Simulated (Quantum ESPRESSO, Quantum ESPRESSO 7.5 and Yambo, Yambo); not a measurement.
## Mg2Ge (Fm-3m): G0W0 with Yambo, start to end

Aim: the G0W0 gap of Mg2Ge (Fm-3m) on PBE, step by step.

Method: PBE and many-body steps on it, plane waves, in Quantum ESPRESSO 7.5 and Yambo 5.3.0.

The database entry behind the starting cell differs from later determinations by our own check (0.1 to 0.3 % short, probably kX units), so it need not match the best structure at ambient conditions.

## (1) The structure

Symmetry: Fm-3m, No. 225, cubic system. The conventional cell has a = 6.378 Å, b = 6.378 Å, c = 6.378 Å, α = 90.00°, β = 90.00°, γ = 90.00°. Mg has 4 Ge at 2.76 Å nearest. Nearest to Ge lie 8 Mg at 2.76 Å. Farther neighbours are not listed.

The cell and positions come from the Crystallography Open Database and are kept as given unless a step says otherwise.

## (2) Ground state

This step: Quantum ESPRESSO 7.5; DFT, PBE, plane waves, norm-conserving pseudopotentials.

The ground-state density comes first.

Input file pw.in:

```
&control
  calculation = 'scf'
  prefix = 'x'
  outdir = 'o'
  pseudo_dir = 'pseudo'
/
&system
  ibrav = 0
  nat = 3
  ntyp = 2
  ecutwfc = 116.0
  nbnd = 26
  force_symmorphic = .true.
/
&electrons
  conv_thr = 1e-10
  electron_maxstep = 80
  mixing_beta = 0.5
/
ATOMIC_SPECIES
  Mg 24.305 Mg.upf
  Ge 72.63 Ge.upf
CELL_PARAMETERS angstrom
  0.0000000000 3.1890000000 3.1890000000
  3.1890000000 0.0000000000 3.1890000000
  3.1890000000 3.1890000000 -0.0000000000
ATOMIC_POSITIONS crystal
  Mg 0.2500000000 0.2500000000 0.2500000000
  Mg 0.7500000000 0.7500000000 0.7500000000
  Ge 0.0000000000 0.0000000000 0.0000000000
K_POINTS automatic
  6 6 6 0 0 0
```

On the command line:

```
> OMP_NUM_THREADS=1 mpirun -n 4 pw.x -nk 4 -in pw.in > pw.out
```

The program printed:

```text
Program PWSCF v.7.5 starts

     This program is part of the open-source Quantum ESPRESSO suite
     for quantum simulation of materials; please cite
         "P. Giannozzi et al., J. Phys.:Condens. Matter 21 395502 (2009);
         "P. Giannozzi et al., J. Phys.:Condens. Matter 29 465901 (2017);
         "P. Giannozzi et al., J. Chem. Phys. 152 154105 (2020);
     in publications or presentations arising from this work. More details at
     Message from routine setup:
     using ibrav=0 with symmetry is DISCOURAGED, use correct ibrav instead

     G-vector sticks info

     bravais-lattice index     =            0
     lattice parameter (alat)  =       8.5225  a.u.
     unit-cell volume          =     437.7137 (a.u.)^3
     number of atoms/cell      =            3
     number of atomic types    =            2
     number of electrons       =        42.00
     number of Kohn-Sham states=           26
     kinetic-energy cutoff     =     116.0000  Ry
     charge density cutoff     =     464.0000  Ry
     scf convergence threshold =      1.0E-10
     mixing beta               =       0.5000
     number of iterations used =            8  plain     mixing
     Exchange-correlation= PBE
                           (   1   4   3   4   0   0   0)

     celldm(1)=   8.522527  celldm(2)=   0.000000  celldm(3)=   0.000000
     celldm(4)=   0.000000  celldm(5)=   0.000000  celldm(6)=   0.000000

     crystal axes: (cart. coord. in units of alat)
               a(1) = (   0.000000   0.707107   0.707107 )
               a(2) = (   0.707107   0.000000   0.707107 )
               a(3) = (   0.707107   0.707107  -0.000000 )

     reciprocal axes: (cart. coord. in units 2 pi/alat)
               b(1) = ( -0.707107  0.707107  0.707107 )
               b(2) = (  0.707107 -0.707107  0.707107 )
               b(3) = (  0.707107  0.707107 -0.707107 )
     Pseudo is Norm-conserving, Zval = 10.0
     Generated using ONCVPSP code by D. R. Hamann
     Using radial grid of 1510 points,  4 beta functions with:
     Pseudo is Norm-conserving + core correction, Zval = 22.0
     Generated using ONCVPSP code by D. R. Hamann
     Using radial grid of 1560 points,  6 beta functions with:
     Mg               10.00    24.30500     Mg( 1.00)
     Ge               22.00    72.63000     Ge( 1.00)

     48 Sym. Ops., with inversion, found

   Cartesian axes

     site n.     atom                  positions (alat units)
         1        Mg     tau(   1) = (   0.3535534   0.3535534   0.3535534  )
         2        Mg     tau(   2) = (   1.0606602   1.0606602   1.0606602  )
         3        Ge     tau(   3) = (   0.0000000   0.0000000   0.0000000  )

     number of k points=    16
                       cart. coord. in units 2pi/alat
        k(    1) = (   0.0000000   0.0000000   0.0000000), wk =   0.0092593
        k(    2) = (   0.1178511   0.1178511  -0.1178511), wk =   0.0740741
        k(    3) = (   0.2357023   0.2357023  -0.2357023), wk =   0.0740741
        k(    4) = (  -0.3535534  -0.3535534   0.3535534), wk =   0.0370370
        k(    5) = (   0.2357023   0.0000000  -0.0000000), wk =   0.0555556
        k(    6) = (   0.3535534   0.1178511  -0.1178511), wk =   0.2222222
        k(    7) = (  -0.2357023  -0.4714045   0.4714045), wk =   0.2222222
        k(    8) = (  -0.1178511  -0.3535534   0.3535534), wk =   0.2222222
        k(    9) = (   0.0000000  -0.2357023   0.2357023), wk =   0.1111111
        k(   10) = (   0.4714045   0.0000000  -0.0000000), wk =   0.0555556
     [... 4 further rows ...]
        k(   15) = (  -0.1178511  -0.3535534   0.5892557), wk =   0.2222222
        k(   16) = (  -0.7071068   0.2357023   0.0000000), wk =   0.1111111

     Dense  grid:    74129 G-vectors     FFT dimensions: (  60,  60,  60)

     Initial potential from superposition of free atoms

     starting charge      41.9976, renormalised to      42.0000
     Starting wfcs are   23 randomized atomic wfcs +    3 random wfcs

     per-process dynamical memory:    59.4 Mb

     Self-consistent Calculation

     iteration #  1     ecut=   116.00 Ry     beta= 0.50

     Threshold (ethr) on eigenvalues was too large:
     Diagonalizing with lowered threshold

     total energy              =    -796.91517570 Ry
     estimated scf accuracy    <       0.11706956 Ry

     iteration #  2     ecut=   116.00 Ry     beta= 0.50

     total energy              =    -796.93221540 Ry
     estimated scf accuracy    <       0.00670812 Ry

     iteration #  3     ecut=   116.00 Ry     beta= 0.50

     total energy              =    -796.93277410 Ry
     estimated scf accuracy    <       0.00112700 Ry

     iteration #  4     ecut=   116.00 Ry     beta= 0.50

     total energy              =    -796.93281305 Ry
     estimated scf accuracy    <       0.00008416 Ry

     iteration #  5     ecut=   116.00 Ry     beta= 0.50

     total energy              =    -796.93281725 Ry
     estimated scf accuracy    <       0.00000190 Ry

     iteration #  6     ecut=   116.00 Ry     beta= 0.50

     total energy              =    -796.93281765 Ry
     estimated scf accuracy    <       0.00000093 Ry

     iteration #  7     ecut=   116.00 Ry     beta= 0.50

     total energy              =    -796.93281782 Ry
     estimated scf accuracy    <          3.1E-09 Ry

     iteration #  8     ecut=   116.00 Ry     beta= 0.50

     total energy              =    -796.93281782 Ry
     estimated scf accuracy    <          5.4E-10 Ry

     iteration #  9     ecut=   116.00 Ry     beta= 0.50

     End of self-consistent calculation

          k = 0.0000 0.0000 0.0000 (  9257 PWs)   bands (ev):

  -155.2770-102.4054-102.4054-102.4054 -68.6299 -68.6270 -35.4076 -35.4076
   -35.4076 -35.3938 -35.3938 -35.3938 -16.1336 -16.1336 -16.1336 -16.1155
   -16.1155  -2.2447   7.5212   7.5212   7.5212   8.5667  10.3316  10.3316
    10.3316  13.6739

          k = 0.1179 0.1179-0.1179 (  9270 PWs)   bands (ev):

  -155.2770-102.4054-102.4054-102.4054 -68.6297 -68.6272 -35.4067 -35.4066
   -35.4066 -35.3948 -35.3947 -35.3947 -16.1336 -16.1333 -16.1333 -16.1154
   -16.1154  -2.0155   5.5982   7.2666   7.2666   9.1370  10.7413  10.7413
    11.2789  12.6545

          k = 0.2357 0.2357-0.2357 (  9222 PWs)   bands (ev):

  -155.2770-102.4054-102.4054-102.4054 -68.6292 -68.6278 -35.4044 -35.4042
   -35.4042 -35.3976 -35.3973 -35.3973 -16.1336 -16.1328 -16.1328 -16.1153
   -16.1153  -1.4263   3.5768   6.9150   6.9150   8.7109  10.5504  10.5504
    12.6183  13.5621

          k =-0.3536-0.3536 0.3536 (  9264 PWs)   bands (ev):

     [... further k-points ...]

     highest occupied, lowest unoccupied level (ev):     7.5212    7.6559

!    total energy              =    -796.93281782 Ry
     estimated scf accuracy    <          2.1E-11 Ry

     The total energy is the sum of the following terms:
     one-electron contribution =    -720.71129743 Ry
     hartree contribution      =     347.47108677 Ry
     xc contribution           =     -86.86310765 Ry
     ewald contribution        =    -336.82949950 Ry

     convergence has been achieved in   9 iterations

     XML data file, charge density, pseudopotentials, collected wavefunctions

=------------------------------------------------------------------------------=
   JOB DONE.
=------------------------------------------------------------------------------=
```

Elapsed: 16 s, on 4 MPI ranks of Arm Neoverse V1, shared host; peak memory 0.45 GiB; 66 s of CPU time.

Numbers from this step:

```yaml
total_energy: -10842.8234 eV
gap: 0.1347 eV
k_of_the_valence_top: 0, 0, 0
k_of_the_conduction_bottom: 0, -0.5, -0.5
least_direct_gap: 1.045 eV
```

The gap is indirect, with the least direct gap 0.91 eV higher.

## (3) Bands along the symmetry lines

The cheap functional maps the bands first; the places of the edges decide which points the dearer methods must see.

Input file pw.in:

```
&control
  calculation = 'bands'
  prefix = 'x'
  outdir = 'o'
  pseudo_dir = 'pseudo'
/
&system
  ibrav = 0
  nat = 3
  ntyp = 2
  ecutwfc = 116.0
  nbnd = 27
  force_symmorphic = .true.
/
&electrons
  conv_thr = 1e-9
  electron_maxstep = 80
  diago_full_acc = .true.
  diago_thr_init = 5e-6
/
ATOMIC_SPECIES
  Mg 24.305 Mg.upf
  Ge 72.63 Ge.upf
CELL_PARAMETERS angstrom
  0.0000000000 3.1890000000 3.1890000000
  3.1890000000 0.0000000000 3.1890000000
  3.1890000000 3.1890000000 -0.0000000000
ATOMIC_POSITIONS crystal
  Mg 0.2500000000 0.2500000000 0.2500000000
  Mg 0.7500000000 0.7500000000 0.7500000000
  Ge 0.0000000000 0.0000000000 0.0000000000
K_POINTS crystal
  50
  0.00000000 0.00000000 0.00000000 1
  0.06250000 0.00000000 0.06250000 1
  0.12500000 0.00000000 0.12500000 1
  0.18750000 0.00000000 0.18750000 1
  0.25000000 0.00000000 0.25000000 1
  0.31250000 0.00000000 0.31250000 1
  0.37500000 0.00000000 0.37500000 1
  0.43750000 0.00000000 0.43750000 1
  0.50000000 0.00000000 0.50000000 1
  0.51562500 0.03125000 0.51562500 1
  0.53125000 0.06250000 0.53125000 1
  0.54687500 0.09375000 0.54687500 1
  0.56250000 0.12500000 0.56250000 1
  0.57812500 0.15625000 0.57812500 1
  0.59375000 0.18750000 0.59375000 1
  0.60937500 0.21875000 0.60937500 1
  0.62500000 0.25000000 0.62500000 1
  0.37500000 0.37500000 0.75000000 1
  0.32812500 0.32812500 0.65625000 1
  0.28125000 0.28125000 0.56250000 1
  0.23437500 0.23437500 0.46875000 1
  0.18750000 0.18750000 0.37500000 1
  0.14062500 0.14062500 0.28125000 1
  0.09375000 0.09375000 0.18750000 1
  0.04687500 0.04687500 0.09375000 1
  0.00000000 0.00000000 0.00000000 1
  0.06250000 0.06250000 0.06250000 1
  0.12500000 0.12500000 0.12500000 1
  0.18750000 0.18750000 0.18750000 1
  0.25000000 0.25000000 0.25000000 1
  0.31250000 0.31250000 0.31250000 1
  0.37500000 0.37500000 0.37500000 1
  0.43750000 0.43750000 0.43750000 1
  0.50000000 0.50000000 0.50000000 1
  0.50000000 0.46875000 0.53125000 1
  0.50000000 0.43750000 0.56250000 1
  0.50000000 0.40625000 0.59375000 1
  0.50000000 0.37500000 0.62500000 1
  0.50000000 0.34375000 0.65625000 1
  0.50000000 0.31250000 0.68750000 1
  0.50000000 0.28125000 0.71875000 1
  0.50000000 0.25000000 0.75000000 1
  0.50000000 0.21875000 0.71875000 1
  0.50000000 0.18750000 0.68750000 1
  0.50000000 0.15625000 0.65625000 1
  0.50000000 0.12500000 0.62500000 1
  0.50000000 0.09375000 0.59375000 1
  0.50000000 0.06250000 0.56250000 1
  0.50000000 0.03125000 0.53125000 1
  0.50000000 0.00000000 0.50000000 1
```

The program printed:

```text
[banner, memory and clock lines left out]
Program PWSCF v.7.5 starts

     Atomic positions and unit cell read from directory:
     o/x.save/

     Message from routine setup:
     using ibrav=0 with symmetry is DISCOURAGED, use correct ibrav instead

     G-vector sticks info

     bravais-lattice index     =            0
     lattice parameter (alat)  =       8.5225  a.u.
     unit-cell volume          =     437.7137 (a.u.)^3
     number of atoms/cell      =            3
     number of atomic types    =            2
     number of electrons       =        42.00
     number of Kohn-Sham states=           27
     kinetic-energy cutoff     =     116.0000  Ry
     charge density cutoff     =     464.0000  Ry
     Exchange-correlation= PBE
                           (   1   4   3   4   0   0   0)

     celldm(1)=   8.522527  celldm(2)=   0.000000  celldm(3)=   0.000000
     celldm(4)=   0.000000  celldm(5)=   0.000000  celldm(6)=   0.000000

     crystal axes: (cart. coord. in units of alat)
               a(1) = (   0.000000   0.707107   0.707107 )
               a(2) = (   0.707107   0.000000   0.707107 )
               a(3) = (   0.707107   0.707107  -0.000000 )

     reciprocal axes: (cart. coord. in units 2 pi/alat)
               b(1) = ( -0.707107  0.707107  0.707107 )
               b(2) = (  0.707107 -0.707107  0.707107 )
               b(3) = (  0.707107  0.707107 -0.707107 )
     Pseudo is Norm-conserving, Zval = 10.0
     Generated using ONCVPSP code by D. R. Hamann
     Using radial grid of 1510 points,  4 beta functions with:
     Pseudo is Norm-conserving + core correction, Zval = 22.0
     Generated using ONCVPSP code by D. R. Hamann
     Using radial grid of 1560 points,  6 beta functions with:
     Mg               10.00    24.30500     Mg( 1.00)
     Ge               22.00    72.63000     Ge( 1.00)

     48 Sym. Ops., with inversion, found

   Cartesian axes

     site n.     atom                  positions (alat units)
         1        Mg     tau(   1) = (   0.3535534   0.3535534   0.3535534  )
         2        Mg     tau(   2) = (   1.0606602   1.0606602   1.0606602  )
         3        Ge     tau(   3) = (   0.0000000   0.0000000   0.0000000  )

     number of k points=    50
                       cart. coord. in units 2pi/alat
        k(    1) = (   0.0000000   0.0000000   0.0000000), wk =   0.0400000
        k(    2) = (   0.0000000   0.0883883   0.0000000), wk =   0.0400000
        k(    3) = (   0.0000000   0.1767767   0.0000000), wk =   0.0400000
[...]
[... 38 further rows ...]
        k(   49) = (   0.0441942   0.7071068   0.0000000), wk =   0.0400000
        k(   50) = (   0.0000000   0.7071068   0.0000000), wk =   0.0400000

     Dense  grid:    74129 G-vectors     FFT dimensions: (  60,  60,  60)

     The potential is recalculated from file :
     o/x.save/charge-density

     Starting wfcs are   23 randomized atomic wfcs +    4 random wfcs

     Band Structure Calculation

     End of band structure calculation

          k = 0.0000 0.0000 0.0000 (  9257 PWs)   bands (ev):

  -155.2769-102.4054-102.4054-102.4054 -68.6299 -68.6270 -35.4075 -35.4075
   -35.4075 -35.3938 -35.3938 -35.3938 -16.1335 -16.1335 -16.1335 -16.1154
   -16.1154  -2.2447   7.5212   7.5212   7.5212   8.5667  10.3316  10.3316
    10.3316  13.6507  13.6739

          k = 0.0000 0.0884 0.0000 (  9297 PWs)   bands (ev):

  -155.2769-102.4054-102.4054-102.4054 -68.6299 -68.6271 -35.4076 -35.4076
   -35.4069 -35.3944 -35.3937 -35.3937 -16.1336 -16.1335 -16.1335 -16.1155
[...]
10.5582  12.8508  13.7049

          k = 0.0000 0.1768 0.0000 (  9265 PWs)   bands (ev):

  -155.2769-102.4054-102.4054-102.4054 -68.6298 -68.6272 -35.4078 -35.4078
[...]
11.1200  11.8915  13.8673

          k = 0.0000 0.2652-0.0000 (  9245 PWs)   bands (ev):

[...]
k =-0.0000 0.4419 0.0000 (  9229 PWs)   bands (ev):

[...]
k = 0.0000 0.5303-0.0000 (  9244 PWs)   bands (ev):

[...]
k =-0.0000 0.6187 0.0000 (  9236 PWs)   bands (ev):

[...]
k = 0.5303 0.5303-0.0000 (  9214 PWs)   bands (ev):

[...]
k = 0.1326 0.7071-0.0000 (  9222 PWs)   bands (ev):

[...]
k = 0.0884 0.7071-0.0000 (  9222 PWs)   bands (ev):

[...]
k = 0.0442 0.7071 0.0000 (  9228 PWs)   bands (ev):

  -155.2769-102.4054-102.4054-102.4054 -68.6289 -68.6280 -35.4111 -35.4092
[...]
15.4546  15.9431  16.4983

          k = 0.0000 0.7071 0.0000 (  9272 PWs)   bands (ev):

  -155.2769-102.4054-102.4054-102.4054 -68.6289 -68.6280 -35.4111 -35.4092
   -35.4092 -35.3924 -35.3924 -35.3910 -16.1350 -16.1314 -16.1314 -16.1162
   -16.1143  -0.5375   2.9739   5.4995   5.4995   7.6559   8.0643  15.4447
    15.4447  16.4434  16.5541

     XML data file, pseudopotentials, collected wavefunctions
```

The job ended after 12 s (4 MPI ranks; peak memory 0.35 GiB; 47 s of CPU time).

Numbers from this step:

```yaml
gap: 0.1347 eV
k_of_the_valence_top: 0, 0, 0
k_of_the_conduction_bottom: 0.5, 0, 0.5
least_direct_gap: 1.045 eV
```

The gap is 0.135 eV, as in the run before at this level.

The electronic bands at the labelled points (eV, zero at the top of the highest filled band):

| point | band 18 | band 19 | band 20 | band 21 | band 22 | band 23 | band 24 | band 25 |
| --- | --- | --- | --- | --- | --- | --- | --- | --- |
| Γ | -9.77 | 0.00 | 0.00 | 0.00 | 1.05 | 2.81 | 2.81 | 2.81 |
| halfway | -9.10 | -2.73 | -1.30 | -1.30 | 1.37 | 1.74 | 5.12 | 5.12 |
| X | -8.06 | -4.55 | -2.02 | -2.02 | 0.13 | 0.54 | 7.92 | 7.92 |
| halfway | -8.05 | -4.44 | -2.67 | -1.94 | 0.38 | 1.35 | 7.19 | 7.23 |
| U | -8.08 | -4.11 | -3.52 | -1.69 | 0.70 | 3.13 | 6.06 | 6.10 |
| jump to K | -8.08 | -4.11 | -3.52 | -1.69 | 0.70 | 3.13 | 6.06 | 6.10 |
| halfway | -9.04 | -3.17 | -2.01 | -0.40 | 2.28 | 3.61 | 3.67 | 3.70 |
| Γ | -9.77 | 0.00 | 0.00 | 0.00 | 1.05 | 2.81 | 2.81 | 2.81 |
| halfway | -9.27 | -3.01 | -0.45 | -0.45 | 1.40 | 3.25 | 3.25 | 4.78 |
| L | -8.52 | -4.87 | -0.74 | -0.74 | 1.01 | 2.75 | 2.75 | 4.84 |
| halfway | -8.30 | -4.48 | -2.61 | -1.52 | 2.26 | 2.37 | 4.73 | 5.33 |
| W | -8.03 | -3.69 | -3.69 | -2.72 | 2.78 | 3.73 | 3.78 | 3.78 |
| halfway | -8.04 | -4.33 | -2.73 | -2.43 | 1.13 | 1.64 | 5.87 | 6.34 |
| X | -8.06 | -4.55 | -2.02 | -2.02 | 0.13 | 0.54 | 7.92 | 7.92 |

The electronic bands as a text plot (rows in eV, shown from -8.0 to 4.1 only):

```
    3.9 |                     +++++++      +         +   +++
    3.4 |  ++             +      ++      ++++       +    + +
    2.8 |++              +         ++++++++  +++++++   ++++ +
    2.3 |  +++                  +++                 +++++  +
    1.8 |    +++        +     ++   ++    ++         ++      ++
    1.3 | +   ++       +    ++       +  +  +++++  ++         ++
    0.8 |+      +++++ +  +++          ++        ++            +++
    0.3 |         +++++++                                      ++
   -0.2 |**                     ************
   -0.7 | ****                **   ***  *   ********
   -1.2 |  ** **           ***   **      **       ****
   -1.7 |       ***    ****        **               * **
   -2.2 |    *     ****         *          *         *  *    ****
   -2.7 |     **       **     ** **                   *  ******
   -3.2 |       **       *  **  *           *          **   *
   -3.7 |                 ******             **          ***
   -4.2 |         ***  ****                    *       **   ***
   -4.7 |            **                         *******        **
   -5.2 |
   -5.7 |
   -6.2 |
   -6.7 |
   -7.2 |
   -7.7 |
         Γ           X  U|K            Γ         L        W     X
```

(Part 1 of 3 ends here.)

[Paths, hosts, dates, memory and timing lines, banners, echoed tables and standing remarks are left out of the program output.]

[Logs are printed without paths, hosts, clocks, repeated set-up lines and the standing remarks that a program may print on its own settings, such as how far it seeks lower states.]

[Runs of the session that timed out or met a known fault of the program may be left out.]

[Hosts, paths, dates, database ids (printed as entryN), source tags and the programs' standing remarks are cut or masked in the printed files.]
